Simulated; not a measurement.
## VCl2O: exchange against strain, a fit and a prediction

How does one exchange coupling of VCl2O follow strain? One row of the series is withheld as a test of the fit.

Calculated with an electronic-structure code; PBEsol with U = 3.2 eV on V d; plane-wave spin-polarised DFT, collinear, PAW, exchange couplings from one run's states; PAW set soft_1.

In doubt: couplings from runs with rigid moments are approximate, which bears on exchange couplings and what follows from them.

### Step 1. The starting structure

The structure is orthorhombic, space group Immm (No. 71). The conventional cell has a = 3.518 Å, b = 3.642 Å, c = 13.089 Å, α = 90.00°, β = 90.00°, γ = 90.00°. Nearest to V lie 2 O at 1.82 Å and 4 Cl at 2.42 Å. Cl has 2 V at 2.42 Å nearest. O has 2 V at 1.82 Å nearest. Farther neighbours and most contacts between anions are not listed.

### Step 2. The reference run

input.yaml

```yaml
crystal:
  lattice:
    - [-1.758944, 1.82108, 6.544549]
    - [1.758944, -1.82108, 6.544549]
    - [1.758944, 1.82108, -6.544549]
  atoms:
    - { symbol: V, position: [0.5, 0.0, 0.5], spin: 0.9 }
    - { symbol: Cl, position: [0.627182, 0.627182, 0.0] }
    - { symbol: Cl, position: [0.372818, 0.372818, 0.0] }
    - { symbol: O, position: [0.0, 0.0, 0.0] }
magnetization:
  spin_polarized: true
kpoints:
  mp_grid: { grid: [10, 10, 10] }
  band_path:
    path:
      - [0.0, 0.0, 0.0]
      - [0.5, 0.5, -0.5]
      - [0.2680586212, 0.7319413788, -0.2680586212]
      - [-0.2680586212, 0.2680586212, 0.2680586212]
      - [0.0, 0.0, 0.0]
      - [0.269357025, -0.269357025, 0.269357025]
      - [0.730642975, 0.269357025, -0.269357025]
    npoints: 11
hamiltonian:
  xc: pbesol
  hubbard:
    sites: [{ species: V, l: d, u_eff: 3.2, starting_ns: occupation_matrices }]
    projectors: ortho-atomic
  pseudopotentials: { kind: paw, paw: { folder: soft_1 }, xc_functional: pbe }
scf:
  occupations: { method: fermi_dirac, width: 0.05 }
  lower_state_search: "off"
output:
  write_bands: true
  eigenstates:
    nscf_kmesh: { grid: [10, 10, 10] }
    top_band: c34
    exchange_couplings: { magnetic: [{ species: V }], moments: rigid }
checkpoint:
  read: ground.run
```

On the command line:

```sh
$ dft run input.yaml --threads 4 --pin off --max-ram 8192MiB --backend cpu --events-out ev --progress --plain --runs-dir out
```

Numbers of over 12 decimals in the logs are rounded to 6 here.

Output:

```text
[...]
--- Band table (eV; the first three rows and the last of 342) ---
  k-point 0 ↑: bands = [... 13 lower, 1.5453, 2.1310, 2.3812, 2.4739, 3.5507, 4.1948, 5.3927, 5.6956]
  k-point 1 ↑: bands = [... 13 lower, 1.5966, 1.9452, 2.3366, 2.3878, 3.9353, 4.2449, 5.6197, 5.8234]
  k-point 2 ↑: bands = [... 13 lower, 1.4713, 1.7168, 2.3503, 2.3580, 4.5421, 4.6120, 5.5589, 6.6686]
  k-point 170 ↓: bands = [... 13 lower, 1.7999, 2.1562, 2.2965, 4.7302, 5.1896, 5.4780, 6.3690, 6.6599]
Occupation matrices written to <dir>
[key lines of the parts left out:]
SCF converged after 13 iterations
Magnetization: 1.0000 μB (17.0000 up, 16.0000 down)
Free energy (F): -5568.861788 eV
Fermi energy:    3.042759 eV
```

It took 84 s on 4 threads of Arm Neoverse N1, shared host; peak memory 1.3 GiB.

The state is ferromagnetic, the couplings are taken by the formula for rigid moments, and E = −Σ J_ij e_i·e_j over ordered pairs of unit vectors. The series follows the V–V pairs at 3.64 Å that are the strongest in this run. The other runs scale the cell and the atoms with it by 1 + ε, without relaxing, and converge the same order anew.

### Step 3. The series

| strain ε (%) | J (meV) | mean-field temperature (K) | largest moment (μB) | cheapest rotation on the mesh | gap |
| --- | --- | --- | --- | --- | --- |
| -4 | -0.3414 | 17.0 | 0.77 | negative | open |
| -2 | -0.4662 | 13.1 | 0.82 | negative | open |
| -1 | -0.5431 | 13.3 | 0.85 | negative | open |
| 0 | -0.6375 | 15.3 | 0.87 | negative | open |
| +1 | -0.7483 | 17.6 | 0.90 | negative | open |
| +2 | ? | ? | ? | ? | ? |
| +4 | -1.179 | 31.9 | 1.02 | negative | open |

The cheapest rotation is the lowest energy of a small turn of the moments; a negative one marks a state that is not the lowest by its couplings. Wanted: J at strain ε = +2 %.

### Step 4. The fit

J is a net of several terms, and no law is assured; as a first guess try a power of the distance, |J| ∝ d^(−n), a straight line of ln|J| against ln(1 + ε): ln|J| = a + b ln(1 + ε), with n = −b.

| x = ln(1 + ε) | y = ln\|J\| | x − x̄ | y − ȳ | fit |
| --- | --- | --- | --- | --- |
| -0.04082 | -1.075 | -0.0372 | -0.571 | -1.081 |
| -0.02020 | -0.7631 | -0.0166 | -0.259 | -0.7610 |
| -0.01005 | -0.6105 | -0.00640 | -0.106 | -0.6033 |
| 0 | -0.4502 | 0.00365 | 0.0538 | -0.4473 |
| 0.009950 | -0.2900 | 0.0136 | 0.214 | -0.2928 |
| 0.03922 | 0.1647 | 0.0429 | 0.669 | 0.1617 |

With x̄ = -0.003651 and ȳ = -0.5040, least squares gives b = Σ(x − x̄)(y − ȳ)/Σ(x − x̄)² = 15.53 and a = ȳ − b x̄ = -0.4473. At x = 0.01980 the line gives y = -0.1398, so J = -0.870 meV.

### Step 5. What came out

```
J predicted by the fit                     : -0.870 meV
J of the withheld run                      : -0.877 meV
mean-field temperature of the withheld run : 22.1 K
largest moment of the withheld run         : 0.939 μB
its cheapest rotation and gap              : negative, open
```

**Reading.** The fit predicts -0.870 meV, and the withheld run gave -0.877 meV: a miss of under 1 %. The line holds the rows used within 1 % of J. In 7 of the 7 runs the program gave no Tyablikov temperature (state not lowest). In every row the state is not the lowest by its own couplings, so another order may lie lower. At -4, +1, +2 and +4 another pair is stronger than the one followed. Where the cheapest rotation is negative the state is not the lowest by its own couplings, or nearly so, and the mean-field temperature can be that of another order; the fit is made on J alone. At constrained moments the reference run gives 1.60 meV for these pairs.

**Limits.** Computed site moments are counted inside spheres whose size follows the cell. Couplings at rigid moments can miss size and sign. Atoms were strained with the cell and not relaxed. Temperatures are mean-field values for classical spins, which lie above the model's own transition. Against total energies, these couplings put the other orders at 2.6 meV («antiferro q=(0,1/2,0) +−», self-consistent 2.7), -1.9 meV («antiferro q=(0,1/2,1/2) +−», self-consistent 7.1) and -0.50 meV («antiferro q=(0,0,1/2) +−», self-consistent 7.5) a magnetic atom above «ferro +» (free energies at a smearing of 0.05 eV; pairs out to 11.4 Å, the last 1 Å of which moves the sums by up to 0.023 meV; q in fractions of the reciprocal vectors of the smallest cell). The cell is a computed entry of a database, at its computed volume; whether it is the phase that this substance takes at low temperature was not checked, so the results belong to this structure alone. Left out of this account: 1 Monte Carlo run that failed a check (kept pairs that miss the full mean field or do not join the spins in all directions, a cold end out of equilibrium, or a doubtful anisotropy). The program's own search for lower states was off in the run that this rests on.

[Logs and program files are shortened in this print: banners, set-up blocks, solver, clock and traceback lines can be left out without a mark of their own.]

[Logs are printed without paths, hosts, clocks, repeated set-up lines and the standing remarks that a program may print on its own settings, such as how far it seeks lower states.]

[Hosts, paths, dates, database ids (printed as entryN), source tags and the programs' standing remarks are cut or masked in the printed files.]

[Where a cell is said to come from a database of computed structures, the database is the Materials Project.]
